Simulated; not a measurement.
# Optical spectrum of Ba2SrP2 (model structure), level by level

How far do the settings move the optical read-outs of Ba2SrP2 (model structure)? The cell was made here by substitution or stacking, whether or not such a phase is known.

Main program and level: unnamed code; DFT, PBE, plane-wave PAW, default files, scalar-relativistic, independent-particle optical response without local fields.

## 1. The starting structure

The cell holds 5 atoms: 2 Ba, 1 Sr and 2 P. Cell: a = 4.263 Å, b = 4.263 Å, c = 36.834 Å, α = 90.0°, β = 90.0°, γ = 120.0°. All N replaced by P in a single layer of Ba2SrN2. Vacuum lies along c. The height across the vacuum is the one that the program set for its solve, not the one typed.

## 2. Relaxation

The structure was built or cut out here, so it is relaxed before any spectrum is computed.

This step: DFT, PBE, plane-wave PAW, default files, scalar-relativistic, relaxation.

The input, input.yaml:

```yaml
crystal:
  lattice:
    - [4.26264815, 0.0, 0.0]
    - [-2.13132408, 3.69156159, 0.0]
    - [0.0, 0.0, 22.00948249]
  atoms:
    - { symbol: Ba, position: [0.0, 0.0, 0.35194578] }
    - { symbol: Ba, position: [0.33333333, 0.66666667, 0.64805422] }
    - { symbol: Sr, position: [0.66666667, 0.33333333, 0.5] }
    - { symbol: P, position: [0.0, 0.0, 0.58364495] }
    - { symbol: P, position: [0.33333333, 0.66666667, 0.41635505] }
  periodic: [true, true, false]
kpoints:
  mp_grid: { grid: [7, 7, 1] }
scf:
  occupations: { method: fermi_dirac, width: 0.05 }
hamiltonian:
  xc: pbe
  pseudopotentials: { kind: paw }
output:
  forces: true
  stress: true
relax:
  f_tol: 0.02
  max_steps: 50
  cell: {}
```

Run with:

```sh
> dft run input.yaml --threads 4 --pin off --max-ram 8192MiB --backend cpu --events-out ev --progress --plain --runs-dir out
```

Numbers of over 12 decimals in the logs are rounded to 6 here.

Output:

```text
[...]
cell:  # Å, volume = 703.9400 Å³
    - [4.697597, 3.181307777562386e-9, 0]
    - [-2.348799, 4.068239, 0]
    - [0, 0, 36.834387]
  atoms:
    - { symbol: Ba, position: [4.97302116611084e-19, -1.0853579250276223e-17, 0.211643] }
    - { symbol: Ba, position: [0.333333, 0.666667, 0.385882] }
    - { symbol: Sr, position: [0.666667, 0.333333, 0.298763] }
    - { symbol: P, position: [0, -1.1068280467644552e-17, 0.348927] }
    - { symbol: P, position: [0.333333, 0.666667, 0.248599] }
[key lines of the parts left out:]
SCF converged after 6 iterations
Free energy (F): -16959.165967 eV
Fermi energy:    -1.583744 eV
P = ½ c Tr σ = 0.0454 N/m
```

It took 14 s on 4 threads of Intel Xeon Platinum 8488C (Sapphire Rapids), shared host; peak memory 1.1 GiB; 52 s of CPU time.

With the open boundary the program solves in a cell lengthened to 36.8 Å along the normal; volumes below are of that cell.

Relaxation path:

```tsv
step	energy less that of the first step (eV)	largest force component (eV/Å)	volume (Å³)
1	0.0000	1.3462	579.62
2	-0.4904	0.4834	605.48
3	-0.7075	0.2247	644.75
4	-0.8024	0.1292	693.16
5	-0.8081	0.0310	701.70
6	-0.8085	0.0096	703.94
7*	-0.8156	0.0096	703.94
```

Relaxation steps marked * repeat the geometry before them on a plane-wave basis chosen anew for their cell, so energy and pressure can jump there.

Forces are held to the 12 operations that the run works with; a distortion that breaks them can't arise in this run.

```tsv
cell as run	before	after	change
a (Å)	4.263	4.698	+10.2 %
b (Å)	4.263	4.698	+10.2 %
```

The atoms that moved most (Å, along periodic axes as changes of fractional coordinates times the final cell, across vacuum about the mean position):

```tsv
atom	dx	dy	dz	length
Ba1	0.000	0.000	0.050	0.050
Ba2	0.000	0.000	-0.050	0.050
P4	0.000	0.000	0.007	0.007
P5	0.000	0.000	-0.007	0.007
```

Final coordinates:

```xyz
5
Lattice="4.6976 0.0000 0.0000 -2.3488 4.0682 0.0000 0.0000 0.0000 36.8344" Properties=species:S:1:pos:R:3
Ba    0.0000    0.0000    7.7958
Ba    0.0000    2.7122   14.2137
Sr    2.3488    1.3561   11.0047
P     0.0000    0.0000   12.8525
P     0.0000    2.7122    9.1570
```

The relaxation ends with a largest force component of 0.0096 eV/Å.

## 3. Spectrum

With the density converged, the vertical transitions are summed over the zone.

This step: DFT, PBE, plane-wave PAW, default files, scalar-relativistic, independent-particle optical response without local fields.

The input, input.yaml:

```yaml
crystal:
  lattice:
    - [4.6975974202, 3.2e-09, 0.0]
    - [-2.3487987128, 4.068238701, 0.0]
    - [0.0, 0.0, 21.42]
  atoms:
    - { symbol: Ba, position: [0.0, 0.0, 0.3501872112] }
    - { symbol: Ba, position: [0.3333333333, 0.6666666667, 0.6498127888] }
    - { symbol: Sr, position: [0.6666666667, 0.3333333333, 0.5] }
    - { symbol: P, position: [0.0, 0.0, 0.5862630805] }
    - { symbol: P, position: [0.3333333333, 0.6666666667, 0.4137369195] }
kpoints:
  mp_grid: { grid: [7, 7, 1] }
scf:
  occupations: { method: gaussian, width: 0.02 }
hamiltonian:
  xc: pbe
  pseudopotentials: { kind: paw }
output:
  optics:
    e_range: [0, 20]
    de: 0.05
    sigma: 0.05
    nscf_kmesh: { grid: [9, 9, 1] }
    bands: { spectra_wanted_up_to: 20 }
```

Output:

```text
[...]
Crystal: 5 atoms, lattice volume = 409.356 Å³
Basis set: ecut = 420 eV, 7985 PW (Γ)
Bands: 25, of which v1, the nominal top of the filled ones, is band 20 counted from 1 (19 counted from 0)
[...]
k-points: 8 of 49
[...]
SCF 1 converged in 11 iterations: F = -16959.164859 eV  dr2 = 6.45e-13
[...]
SCF converged after 11 iterations
Free energy (F): -16959.164859 eV
[...]
Fermi energy:    1.833318 eV
[...]
(head of the table of spectra)
# eps_inf(xx yy zz) = 6.412880 6.412880 5.587664
# eps_inf_bands = all
# eps_inf_summed_bands(xx yy zz) = 6.408577 6.408577 5.583438
# eps_inf_completed(xx yy zz) = 6.412880 6.412880 5.587664
# k_sum = mesh_cells
# eps2_relative_error = 0.0007
# eps_inf_relative_error = 0.0037
# f_sum_n_eff(xx yy zz) = 37.343503 37.343503 37.457364 of n_electrons = 40.000000
# f_sum_n_eff_momentum_only(xx yy zz) = 37.340993 37.340993 37.275348
# n_bands = 155
# n_bands_set_by = photon_energy
# valid_up_to_ev = 22.883727
# evaluated_top_ev = 59.400000
# all_electron_strengths = true
# band_completion = completed
# lanczos_steps = 6
# wanted_up_to_ev = 20.000000
# change_inside_cells = 0.0001 (estimated)
```

Wall time 89 s (4 threads); peak memory 2.4 GiB; 5.6 min of CPU time.

This step gave:

```
static polarisability along x                         : 9.227 Å
onset (0.5 % absorbance, or the direct gap if higher) : 0.4509 eV
strongest absorbance peak                             : 2.427 eV
peak absorbance                                       : 16.11 %
least direct gap on the mesh                          : 0.4509 eV
bands summed                                          : 155
spectra valid up to                                   : 22.88 eV
program's estimate of the k-sum error in Im epsilon   : 0.07 %
electrons in the f-sum                                : 37.34
```

The absorbance of the free sheet, E ∥ x or y has structure finer than the step of the table below, so its rows give means over 0.5 eV, whole bins alone (the curve runs from 0 to 20 eV). Peaks (eV: height): 2.45: 15.6, 2.65: 14.8, 4.15: 13.8, 4.75: 15.4, 5.05: 15.8, 5.40: 15.6, 17.95: 14.7.

The absorbance of the free sheet, E ∥ x or y by photon energy; means over each step:

```tsv
photon energy (eV)	absorbance of the free sheet, E ∥ x or y (%)
0.5	1.04
1.0	2.52
1.5	3.38
2.0	5.88
2.5	12.3
3.0	12.0
3.5	9.52
4.0	11.7
4.5	12.5
5.0	14.3
5.5	14.1
6.0	10.9
6.5	12.0
7.0	8.55
7.5	6.94
8.0	5.10
8.5	3.68
9.0	3.11
9.5	3.34
10.0	3.39
10.5	3.34
11.0	3.79
11.5	3.82
12.0	3.51
12.5	3.45
13.0	3.00
13.5	2.37
14.0	3.24
14.5	8.64
15.0	8.16
15.5	7.29
16.0	8.71
16.5	9.98
17.0	7.90
17.5	10.8
18.0	13.5
18.5	9.58
19.0	9.05
19.5	6.08
```

## 4. Functional PBEsol

Another local or semilocal functional on the same cell shows how much of the result is the choice of functional.

This step: DFT, PBEsol, plane-wave PAW, default files, scalar-relativistic, independent-particle optical response without local fields.

input.yaml: that of step 3 with these lines changed.

```diff
@@ -16,3 +16,3 @@
 hamiltonian:
-  xc: pbe
+  xc: pbesol
   pseudopotentials: { kind: paw }
```

Output:

```text
[...]
Crystal: 5 atoms, lattice volume = 409.356 Å³
Basis set: ecut = 420 eV, 7985 PW (Γ)
Bands: 25, of which v1, the nominal top of the filled ones, is band 20 counted from 1 (19 counted from 0)
[...]
k-points: 8 of 49
[...]
SCF 1 converged in 11 iterations: F = -16701.845765 eV  dr2 = 2.31e-12
[...]
SCF converged after 11 iterations
Free energy (F): -16701.845765 eV
[...]
Fermi energy:    1.791900 eV
[...]
(head of the table of spectra)
# eps_inf(xx yy zz) = 6.344391 6.344391 5.485827
# eps_inf_bands = all
# eps_inf_summed_bands(xx yy zz) = 6.340092 6.340092 5.481608
# eps_inf_completed(xx yy zz) = 6.344391 6.344391 5.485827
# k_sum = mesh_cells
# eps2_relative_error = 0.0007
# eps_inf_relative_error = 0.0037
# f_sum_n_eff(xx yy zz) = 37.345049 37.345049 37.459836 of n_electrons = 40.000000
# f_sum_n_eff_momentum_only(xx yy zz) = 37.342769 37.342769 37.279336
# n_bands = 155
# n_bands_set_by = photon_energy
# valid_up_to_ev = 22.917532
# evaluated_top_ev = 59.300000
# all_electron_strengths = true
# band_completion = completed
# lanczos_steps = 6
# wanted_up_to_ev = 20.000000
# change_inside_cells = 0.0001 (estimated)
```

Elapsed: 1.7 min, on 4 threads; peak memory 2.3 GiB.

This step gave:

| Quantity | Value |
| --- | --- |
| static polarisability along x | 9.110 Å |
| onset (0.5 % absorbance, or the direct gap if higher) | 0.4980 eV |
| strongest absorbance peak | 2.428 eV |
| peak absorbance | 16.69 % |
| least direct gap on the mesh | 0.4980 eV |
| spectra valid up to | 22.92 eV |
| electrons in the f-sum | 37.35 |

The absorbance of the free sheet has structure finer than the step of the table below, so its rows give means over 1 eV, whole bins alone (the curve runs from 0 to 20 eV). Peaks (eV: height): base run 2.5: 15.6, 2.6: 14.8, 4.2: 13.8, 4.8: 15.4, 5.0: 15.8, 5.4: 15.6, 17.9: 14.7; functional PBEsol 2.5: 16.2, 2.6: 13.5, 4.8: 15.3, 5.0: 15.3, 5.4: 15.3, 6.2: 13.4, 17.9: 15.8.

The runs together. The absorbance of the free sheet by photon energy; means over each step:

```tsv
photon energy (eV)	base run (%)	functional PBEsol (%)
1	2.54	2.64
2	6.89	7.39
3	11.5	11.6
4	11.2	11.5
5	13.9	13.9
6	12.1	12.0
7	8.77	8.60
8	5.37	5.26
9	3.15	3.19
10	3.28	3.25
11	3.82	3.77
12	3.51	3.39
13	2.93	2.86
14	4.42	4.99
15	7.88	7.61
16	9.13	9.13
17	8.75	8.78
18	11.9	11.7
19	8.74	8.62
```

The static polarisability goes from 9.23 to 9.11 Å, the least direct gap goes from 0.451 to 0.498 eV, the onset goes from 0.451 to 0.498 eV and the strongest peak stays at 2.43 eV, at about the same cost.

## 5. Uniaxial strain, x +2.0 %

How does the response follow a deformation of the cell?

This step: DFT, PBE, plane-wave PAW, default files, scalar-relativistic, independent-particle optical response without local fields.

input.yaml: that of step 4 with these lines changed.

```diff
@@ -2,4 +2,4 @@
   lattice:
-    - [4.6975974202, 3.2e-09, 0.0]
-    - [-2.3487987128, 4.068238701, 0.0]
+    - [4.7915493686, 3.2e-09, 0.0]
+    - [-2.3957746871, 4.068238701, 0.0]
     - [0.0, 0.0, 21.42]
@@ -16,3 +16,3 @@
 hamiltonian:
-  xc: pbesol
+  xc: pbe
   pseudopotentials: { kind: paw }
@@ -23,3 +23,3 @@
     sigma: 0.05
-    nscf_kmesh: { grid: [9, 9, 1] }
+    nscf_kmesh: { grid: [10, 10, 1] }
     bands: { spectra_wanted_up_to: 20 }
```

Output:

```text
[...]
Crystal: 5 atoms, lattice volume = 417.544 Å³
Basis set: ecut = 420 eV, 8115 PW (Γ)
Bands: 25, of which v1, the nominal top of the filled ones, is band 20 counted from 1 (19 counted from 0)
[...]
k-points: 16 of 49
[...]
SCF 1 converged in 11 iterations: F = -16959.152393 eV  dr2 = 2.82e-12
[...]
SCF converged after 11 iterations
Free energy (F): -16959.152393 eV
[...]
Fermi energy:    1.767961 eV
[...]
(head of the table of spectra)
# eps_inf(xx yy zz) = 6.126778 6.482810 5.625496
# eps_inf_bands = all
# eps_inf_summed_bands(xx yy zz) = 6.122619 6.478685 5.621448
# eps_inf_completed(xx yy zz) = 6.126778 6.482810 5.625496
# k_sum = mesh_cells
# eps2_relative_error = 0.0012
# eps_inf_relative_error = 0.0038
# f_sum_n_eff(xx yy zz) = 37.375352 37.386366 37.505671 of n_electrons = 40.000000
# f_sum_n_eff_momentum_only(xx yy zz) = 37.342436 37.359803 37.292975
# n_bands = 159
# n_bands_set_by = photon_energy
# valid_up_to_ev = 23.188343
# evaluated_top_ev = 59.850000
# all_electron_strengths = true
# band_completion = completed
# lanczos_steps = 5
# wanted_up_to_ev = 20.000000
# change_inside_cells = 0.0001 (estimated)
```

Elapsed: 3 min, on 4 threads; peak memory 3.8 GiB.

Numbers from this step:

```
static polarisability along x                         : 8.739 Å
onset (0.5 % absorbance, or the direct gap if higher) : 0.4670 eV
strongest absorbance peak                             : 4.694 eV
peak absorbance                                       : 15.95 %
least direct gap on the mesh                          : 0.4273 eV
bands summed                                          : 159
spectra valid up to                                   : 23.19 eV
program's estimate of the k-sum error in Im epsilon   : 0.12 %
electrons in the f-sum                                : 37.38
```

The atoms keep their fractional positions in the strained cell; they aren't relaxed.

The static polarisability goes from 9.23 to 8.74 Å, the least direct gap goes from 0.451 to 0.427 eV, the onset goes from 0.451 to 0.467 eV and the strongest peak, at 2.43 eV before, now lies at 4.69 eV (another peak of like height takes the lead), at 2.0 times the base run's time.

## 6. Cost and result

Times are for 4 threads of Intel Xeon Platinum 8488C (Sapphire Rapids), shared host. The series side by side:

```tsv
no.	run	strongest absorbance peak (eV)	static polarisability along x (Å)	least direct gap on the mesh (eV)	onset (0.5 % absorbance, or the direct gap if higher) (eV)	time	memory (GiB)
1	spectrum	2.427	9.227	0.4509	0.4509	89 s	2.4
2	functional PBEsol	2.428	9.110	0.4980	0.4980	1.7 min	2.3
3	uniaxial strain, x +2.0 %	4.694	8.739	0.4273	0.4670	3 min	3.8
```

## 7. Results

```json
{
 "static polarisability along x": "9.23 Å",
 "onset (0.5 % absorbance, or the direct gap if higher)": "0.451 eV",
 "strongest absorbance peak": "2.43 eV",
 "peak absorbance": "16.1 %"
}
```

**Reading.** The static polarisability moves most in “uniaxial strain, x +2.0 %” (-5 %) and “functional PBEsol” (-1 %). In the base run the highest peak of the absorbance is 16.1 % of normally incident light, at 2.43 eV (E ∥ x, up to 20 eV). Excitons and phonon-assisted transitions are missing, and so are local fields; PBE gaps are as a rule too small, which pulls the onset down and the polarisability up. In the base run ε includes the program's bounded estimate of what the bands above those summed add. Spin-orbit coupling is left out although heavy atoms are present. In the base run the cell is 21.4 Å high, and the in-plane polarisability is (ε − 1) times that height over 4π; a run in another cell uses its own height. Besides steps told in other documents, this task had 1 step that ran out of time; those not told in a step above aren't shown.

[Logs are printed without paths, hosts, clocks, repeated set-up lines and the standing remarks that a program may print on its own settings, such as how far it seeks lower states.]

[Hosts, paths, dates, database ids (printed as entryN), source tags and the programs' standing remarks are cut or masked in the printed files.]
